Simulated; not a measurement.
# SrCu2As2: which magnetic order is lowest

Does SrCu2As2 prefer parallel or opposed moments?

Calculated with an electronic-structure code; PBE; plane-wave spin-polarised DFT, collinear, default PAW files, self-consistent single point.

**1. Set-up**

Symmetry: I4/mmm, No. 139, tetragonal system. Conventional cell: a = 4.186 Å, b = 4.186 Å, c = 10.822 Å, α = 90.00°, β = 90.00°, γ = 90.00°. Sr has 8 As at 3.28 Å and 8 Cu at 3.42 Å nearest. Nearest to Cu lie 4 As at 2.46 Å and 4 Cu at 2.96 Å and 4 Sr at 3.42 Å. Nearest to As lie 4 Cu at 2.46 Å and 1 As at 2.81 Å and 4 Sr at 3.28 Å. Farther neighbours are not listed.

**2. Order 1, typed as ferro ++**

The density is converged from the given moments; the state reached depends on that start.

All moments start parallel, the simplest order.

Contents of input.yaml:

```yaml
crystal:
  lattice:
    - [-2.0927710512, 2.0927710512, 5.4109301917]
    - [2.0927710512, -2.0927710512, 5.4109301917]
    - [2.0927710512, 2.0927710512, -5.4109301917]
  atoms:
    - { symbol: Sr, position: [0.0, 0.0, 0.0] }
    - { symbol: Cu, position: [0.25, 0.75, 0.5], spin: 0.5 }
    - { symbol: Cu, position: [0.75, 0.25, 0.5], spin: 0.5 }
    - { symbol: As, position: [0.62973143, 0.62973143, 0.0] }
    - { symbol: As, position: [0.37026857, 0.37026857, 0.0] }
magnetization:
  spin_polarized: true
kpoints:
  mp_grid: { grid: [16, 16, 16] }
hamiltonian:
  xc: pbe
scf:
  occupations: { method: fermi_dirac, width: 0.1 }
  lower_state_search: "off"
checkpoint:
  write: ground.run
  compress: false
  write_wavefunctions: false
  write_every: 100000
```

Launch:

```console
> dft run input.yaml --threads 4 --pin off --max-ram 8192MiB --backend cpu --events-out ev --progress --plain --runs-dir out
```

Numbers of over 12 decimals in the logs are rounded to 6 here.

The log of the run:

```text
basis.fft_grid_basis auto: the FFT boxes are laid along the combinations [[1, 0, 1], [0, 1, 1], [0, 0, 1]] of the cell's own vectors, 4.186, 4.186 and 6.167 Å long. The dense box has 30×30×45 points. Along the cell's own vectors, as sized, it would have 45×45×45, 2.25 times as many. Of the 16 symmetry operations that the crystal satisfies within crystal.symmetry.tolerance (time reversal apart; of a slab, those that k [...]
Engine: dft, aarch64-unknown-linux-gnu
Pseudopotentials: kind: paw
Pseudopotential: Sr, paw, valence charge 10, recommended cutoff 420 eV (normal), Sr.paw
Pseudopotential: Cu, paw, valence charge 19, recommended cutoff 420 eV (normal), Cu.paw
Pseudopotential: As, paw, valence charge 15, recommended cutoff 420 eV (normal), As.paw
Functional definition: PBE
  parameter kappa = 0.804
  parameter beta = 0.066725
  exchange = pbe_x(kappa = kappa, mu = beta*pi^2/3)
  correlation = pbe_c(beta = beta)
Crystal: 5 atoms, lattice volume = 94.793 Å³
Basis set: ecut = 420 eV, 1831 PW (Γ), FFT grids on a1+a3, a2+a3, a3
Bands: 48, of which v1, the nominal top of the filled ones, is band 39 counted from 1 (38 counted from 0)
Symmetry: 16 space group operations
Space group: I4/mmm (ITA 139), of the structure as read, at distance tolerance 4.6e-5 Å
Magnetic group: BNS 139.531 (UNI 1191), of the structure as read, at distance tolerance 4.6e-5 Å
k-points: 349 of 4096
Non-local potential: Sr, projectors of the file, l = 0: 3, l = 1: 2, l = 2: 2
Non-local potential: Cu, projectors of the file, l = 0: 3, l = 1: 2, l = 2: 3, l = 3: 1
Non-local potential: As, projectors of the file, l = 0: 2, l = 1: 2, l = 2: 3, l = 3: 1
PAW form: soft (Blöchl's): semilocal exchange-correlation on the pseudo side does not see the compensation charge
PAW one-centre angular grid: Sr, 110 points (default); XC on 64 Gauss nodes
PAW one-centre angular grid: Cu, 590 points (default); XC on 64 Gauss nodes
PAW one-centre angular grid: As, 590 points (default); XC on 64 Gauss nodes
Initial density: superposition of atomic densities (chi_scale 0.1, normalization cell, long waves kept (reshape's long-wave potential 0.00 eV rms))
Starting moments: Σ|m| = 1 μB on 2 of 5 sites
Initial wavefunctions: pseudopotential atomic-orbital guess
Functional: x = pbe(κ = 0.804, μ = 0.219515), c = pbe(β = 0.066725)
SCF iter   1: F=—  HF=-26522.175595 eV  |F-HF|=—  |Δ(HF+E_count)|=         —  Δρ=2.48e-1 (↑2.28e-1 ↓2.48e-1)  dr2=1.98e2  dr2_m=9.54e-2  M=1.082 μB ∫|m|=1.293 μB  β_m=1.00  ethr=3.10e-3  ⟨swp⟩=8.0  Hψ=150813  notcnv=0
preconditioner: auto → Kerker (q_TF=auto, 2.641 Å⁻¹)  [metal: Δε(μ)=0.001 eV  Ē_g=8.702 eV  σ=0.100 eV  W_gap=0.00  n_scr=32 (ndim 8)  ℏωp=24.1 eV  f_vac=0.000  D(μ)=5.47/eV (n_scr^D=52)]
spin=Collinear: Kerker preconditioning applied to the charge; magnetization (m = ρ↑ − ρ↓) channel mixes plain (no charge-response kernel on spin).
SCF iter   2: F=—  HF=-26517.794949 eV  |F-HF|=—  |Δ(HF+E_count)|=    4.38e0  Δρ=1.44e-1 (↑6.50e-2 ↓1.44e-1)  dr2=1.92e1  dr2_m=1.58e0  M=0.030 μB ∫|m|=0.107 μB  β_m=0.30  ethr=3.10e-3  ⟨swp⟩=4.0  Hψ=104198  notcnv=0
SCF iter   3: F=—  HF=-26509.694917 eV  |F-HF|=—  |Δ(HF+E_count)|=    8.10e0  Δρ=4.34e-2 (↑1.98e-2 ↓4.34e-2)  dr2=1.15e0  dr2_m=6.48e-1  M=0.087 μB ∫|m|=0.174 μB  β_m=0.30  ethr=3.10e-3  ⟨swp⟩=3.0  Hψ=84383  notcnv=0  defer=1173
SCF iter   4: F=—  HF=-26509.754026 eV  |F-HF|=—  |Δ(HF+E_count)|=   5.91e-2  Δρ=4.50e-2 (↑4.50e-2 ↓9.76e-3)  dr2=2.90e0  dr2_m=3.10e-1  M=0.100 μB ∫|m|=0.180 μB  β_m=0.30  ethr=1.47e-3  ⟨swp⟩=2.9  Hψ=73868  notcnv=0  defer=1095
SCF iter   5: F=—  HF=-26509.472050 eV  |F-HF|=—  |Δ(HF+E_count)|=   2.82e-1  Δρ=2.89e-2 (↑5.10e-3 ↓2.89e-2)  dr2=4.14e-1  dr2_m=2.23e-1  M=0.040 μB ∫|m|=0.097 μB  β_m=0.30  ethr=1.47e-3  ⟨swp⟩=3.4  Hψ=54771  notcnv=0  defer=1097
SCF iter   6: F=—  HF=-26509.473273 eV  |F-HF|=—  |Δ(HF+E_count)|=   1.22e-3  Δρ=1.97e-2 (↑4.88e-3 ↓1.97e-2)  dr2=1.79e-1  dr2_m=1.21e-1  M=0.031 μB ∫|m|=0.077 μB  β_m=0.30  ethr=5.30e-4  ⟨swp⟩=1.9  Hψ=41473  notcnv=0  defer=1108
Mixer restart at iter 6: flushing history
spin-set hold released at iteration 6 (site moments contracting): the magnetisation degrees of freedom join the quasi-Newton model from the next iteration; the mixer history was flushed
SCF iter   7: F=—  HF=-26509.457217 eV  |F-HF|=—  |Δ(HF+E_count)|=   1.61e-2  Δρ=1.38e-2 (↑4.32e-3 ↓1.38e-2)  dr2=8.42e-2  dr2_m=6.65e-2  M=0.024 μB ∫|m|=0.062 μB  β_m=0.65  ethr=2.30e-4  ⟨swp⟩=1.0  Hψ=32206  notcnv=0  defer=1108
SCF iter   8: F=—  HF=-26509.429574 eV  |F-HF|=—  |Δ(HF+E_count)|=   2.76e-2  Δρ=2.59e-3 (↑1.00e-3 ↓2.59e-3)  dr2=9.52e-3  dr2_m=6.45e-4  M=0.003 μB ∫|m|=0.013 μB  β_m=0.58  ethr=1.08e-4  ⟨swp⟩=2.0  Hψ=46270  notcnv=0  defer=1108
SCF iter   9: F=—  HF=-26509.428518 eV  |F-HF|=—  |Δ(HF+E_count)|=   1.06e-3  Δρ=2.76e-3 (↑2.76e-3 ↓1.75e-3)  dr2=1.29e-2  dr2_m=2.40e-4  M=0.002 μB ∫|m|=0.010 μB  β_m=0.76  ethr=1.22e-5  ⟨swp⟩=2.0  Hψ=60238  notcnv=0  defer=1111
SCF iter  10: F=—  HF=-26509.429235 eV  |F-HF|=—  |Δ(HF+E_count)|=   7.17e-4  Δρ=1.18e-3 (↑1.18e-3 ↓9.34e-4)  dr2=3.24e-3  dr2_m=1.51e-5  M=0.001 μB ∫|m|=0.004 μB  β_m=0.78  ethr=1.22e-5  ⟨swp⟩=1.6  Hψ=42094  notcnv=0  defer=1195
SCF iter  11: F=—  HF=-26509.428752 eV  |F-HF|=—  |Δ(HF+E_count)|=   4.83e-4  Δρ=2.67e-4 (↑2.67e-4 ↓2.33e-4)  dr2=3.45e-4  dr2_m=5.65e-7  M=0.000 μB ∫|m|=0.001 μB  β_m=0.67  ethr=4.16e-6  ⟨swp⟩=2.0  Hψ=53550  notcnv=0  defer=1195
SCF iter  12: F=—  HF=-26509.428649 eV  |F-HF|=—  |Δ(HF+E_count)|=   1.03e-4  Δρ=9.46e-5 (↑8.21e-5 ↓9.46e-5)  dr2=8.18e-5  dr2_m=7.48e-7  M=-0.000 μB ∫|m|=0.000 μB  β_m=0.83  ethr=4.43e-7  ⟨swp⟩=2.0  Hψ=53849  notcnv=0  defer=1195
SCF iter  13: F=—  HF=-26509.428632 eV  |F-HF|=—  |Δ(HF+E_count)|=   1.67e-5  Δρ=1.27e-5 (↑1.27e-5 ↓1.24e-5)  dr2=1.17e-6  dr2_m=4.79e-8  M=-0.000 μB ∫|m|=0.000 μB  β_m=0.92  ethr=1.05e-7  ⟨swp⟩=2.0  Hψ=45913  notcnv=0  defer=1223
iter 14 did not close the SCF: its close was put off for a magnetic moment that had not settled (scf_convergence_deferred on its scf_iter line)
SCF iter  14: F=-26509.428632 eV  HF=-26509.428632 eV  |F-HF|=4.73e-9  |Δ(HF+E_count)|=   5.63e-8  Δρ=5.08e-6 (↑3.50e-6 ↓5.08e-6)  dr2=8.36e-8  dr2_m=2.61e-9  M=-0.000 μB ∫|m|=0.000 μB  β_m=0.96  ethr=1.28e-10  ⟨swp⟩=9.3  Hψ=133518  notcnv=0
SCF iter  15: F=-26509.428632 eV  HF=-26509.428632 eV  |F-HF|=1.32e-9  |Δ(HF+E_count)|=   2.39e-8  Δρ=1.41e-6 (↑1.41e-6 ↓1.40e-6)  dr2=1.30e-8  dr2_m=1.41e-11  M=-0.000 μB ∫|m|=0.000 μB  ethr=1.07e-10  ⟨swp⟩=1.0  Hψ=78682  notcnv=0
WARN: the starting moments were not kept: the SCF closed with an absolute magnetisation of 6.3e-6 μB, where they sum to 1 μB in size (2 sites). That is at most 0.1 of that sum. Measured as dr2_m measures the in/out step, that magnetisation stands 2.0e-12 eV from none, at or under the dr2_threshold of 1.0e-7 eV: it is no larger than a step whose dr2_m would equal this threshold. The system may hold no moment; this SCF [...]
SCF 1 converged in 15 iterations: F = -26509.428632 eV  dr2 = 1.30e-8
  greatest PAW one-centre occupation: 1.000 electrons in one spin orbital (limit 2), on the Cu atom at site 2 (counted from 0), in its partial waves of l = 0
SCF converged after 15 iterations
Magnetization: -0.0000 μB (39.0000 up, 39.0000 down)
Absolute magnetization: 0.0000 μB (∫|ρ↑−ρ↓|, with the PAW one-centre terms)
Spin contamination: 0.0000 ħ² per cell (⟨S²⟩ above its minimum at these occupations)
Per-site moments (μB) at R_I (Å): [(1.7555713237564118e-7, 1.351239), (9.102437176619169e-8, 1.016599), (9.102437173255183e-8, 1.016599), (-1.035156147707142e-6, 1.016599), (-1.0351561477226797e-6, 1.016599)]
Free energy (F): -26509.428632 eV
Harris-Foulkes:  -26509.428632 eV  (|F-HF|=1.32e-9)
Internal energy: -26509.366781 eV  (E = F + TS)
E sigma→0 (E₀):  -26509.397707 eV
Entropy (-TS):   -0.061851 eV (-12.370 meV/atom)
Fermi energy:    12.356711 eV
--- Per-component energies (eV) ---
  E_band       = -1362.021898
  E_kinetic    = 1053.615990
  E_local      = -15112.941543  (includes V_loc(G=0)·N_el)
  E_nonlocal   = -353.201076
  E_hartree    = 7047.317997
  E_xc         = -511.906225
  E_vxc        = -553.240489  (∫ρ·V_xc dr)
  E_paw        = -9696.632528  (= ΣΔE_a)
  E_vpaw       = -490.896875  (= ΣTr[D̂ρ^β])
  E_aug_tail   = 0.000567  (compensation charges beyond the density's cutoff)
  E_ewald      = -8935.619963
  E_smearing   = -0.061851  (= −TS)
  E_closure    = 0.000000  (closes the sum)
  Σ components = -26509.428632   (vs F -26509.428632, Δ=0.00e0)
```

Elapsed: 62 s, on 4 threads of Arm Neoverse V2, shared host; peak memory 1.9 GiB.

Reading the cycles: dr2 is the Hartree energy of the density residual (eV), the measure of convergence; HF is the Harris–Foulkes estimate of the energy, which meets the free energy F at convergence.

The site moment vanishes on all atoms.

The run ends non-magnetic by the rule used here (no moment over 0.15 μB; the largest is 0.000).

**3. Order 2, typed as antiferro q=(1/2,1/2,1/2) +−+−**

Wavevectors q are in fractions of the reciprocal vectors of the first cell as typed.

Now an order with opposed moments, at the same cutoff and smearing.

The cell is doubled to 10 atoms to hold this order.

input.yaml, the sections that differ from step 2:

```yaml
crystal:
  lattice:
    - [-4.1855421024, 4.1855421024, 10.8218603834]
    - [0.0, 0.0, 10.8218603834]
    - [0.0, 4.1855421024, 0.0]
  atoms:
    - { symbol: Sr, position: [0.0, 0.0, 0.0] }
    - { symbol: Sr, position: [0.5, 0.0, 0.0] }
    - { symbol: Cu, position: [0.5, 0.75, 0.5], spin: 0.5 }
    - { symbol: Cu, position: [0.0, 0.75, 0.5], spin: -0.5 }
    - { symbol: Cu, position: [0.0, 0.25, 0.5], spin: 0.5 }
    - { symbol: Cu, position: [0.5, 0.25, 0.5], spin: -0.5 }
    - { symbol: As, position: [0.0, 0.62973143, 0.0] }
    - { symbol: As, position: [0.5, 0.62973143, 0.0] }
    - { symbol: As, position: [0.0, 0.37026857, 0.0] }
    - { symbol: As, position: [0.5, 0.37026857, 0.0] }
kpoints:
  mp_grid: { grid: [8, 16, 16] }
# magnetization, hamiltonian, scf, checkpoint: as in step 2
```

The log of the run:

```text
[...]
Crystal: 10 atoms, lattice volume = 189.586 Å³
Basis set: ecut = 420 eV, 3653 PW (Γ)
Bands: 95, of which v1, the nominal top of the filled ones, is band 78 counted from 1 (77 counted from 0)
[... 1 set-up line as in the run before ...]
[...]
k-points: 205 of 2048
[...]
Starting moments: Σ|m| = 2 μB on 4 of 10 sites
Starting magnetic order: antiferromagnet; a translation exchanges its spin sublattices: spin-degenerate at every k-point
[...]
SCF iter   1: F=—  HF=-53044.366903 eV  |F-HF|=—  |Δ(HF+E_count)|=         —  Δρ=2.39e-1 (↑2.39e-1 ↓2.39e-1)  dr2=3.97e2  dr2_m=2.70e-1  M=0.000 μB ∫|m|=2.705 μB  β_m=1.00  ethr=3.10e-3  ⟨swp⟩=7.8  Hψ=87145  notcnv=0
[...]
SCF iter  15: F=-53018.857266 eV  HF=-53018.857266 eV  |F-HF|=1.81e-9  |Δ(HF+E_count)|=   5.39e-8  Δρ=1.48e-6 (↑1.48e-6 ↓1.48e-6)  dr2=2.61e-8  dr2_m=6.96e-11  M=0.000 μB ∫|m|=0.000 μB  ethr=6.41e-11  ⟨swp⟩=10.6  Hψ=66058  notcnv=0
[...]
SCF 1 converged in 15 iterations: F = -53018.857266 eV  dr2 = 2.61e-8
[...]
SCF converged after 15 iterations
Magnetization: 0.0000 μB (78.0000 up, 78.0000 down)
Absolute magnetization: 0.0000 μB (∫|ρ↑−ρ↓|, with the PAW one-centre terms)
[...]
Per-site moments (μB) at R_I (Å): [(-2.0388498918212776e-17, 1.351239), (2.038851182816935e-17, 1.351239), (5.723044842181863e-8, 1.016599), (-5.723044842181865e-8, 1.016599), (5.723044850820238e-8, 1.016599), (-5.7230448508202445e-8, 1.016599), (1.8225618048167209e-6, 1.016599), (-1.8225618048167198e-6, 1.016599), (-1.822561804739573e-6, 1.016599), (1.8225618047395719e-6, 1.016599)]
Free energy (F): -53018.857266 eV
[...]
Internal energy: -53018.733563 eV  (E = F + TS)
E sigma→0 (E₀):  -53018.795414 eV
Entropy (-TS):   -0.123703 eV (-12.370 meV/atom)
Fermi energy:    12.356710 eV
[...]
```

It took 80 s on 4 threads; peak memory 3.7 GiB.

The site moment vanishes on all atoms.

The run ends non-magnetic by the rule used here (no moment over 0.15 μB; the largest is 0.000).

**4. Results**

- lowest state found: non-magnetic
- starts that kept a moment: 0 of 2

**Reading.** None of the 2 starts keeps a moment, so these runs find no magnetism at this level; orders in larger cells may still exist. The runs' energies spread over under 0.001 meV an atom.

To bear in mind: Only free energies at a smearing of 0.1 eV are compared; with states at the Fermi level the differences shift at zero width. Only 1 distinct end states were reached, which is no proof of the ground state: further patterns and wavevectors are not in the ranking. The cell is a computed entry of a database, at its computed volume; whether it is the phase that this substance takes at low temperature was not checked, so the results belong to this structure alone. The program's own search for lower states was off in the run that this rests on.

[Logs and program files are shortened in this print: banners, set-up blocks, solver, clock and traceback lines can be left out without a mark of their own.]

[Logs are printed without paths, hosts, clocks, repeated set-up lines and the standing remarks that a program may print on its own settings, such as how far it seeks lower states.]

[Hosts, paths, dates, database ids (printed as entryN), source tags and the programs' standing remarks are cut or masked in the printed files.]

[Where a cell is said to come from a database of computed structures, the database is the Materials Project.]
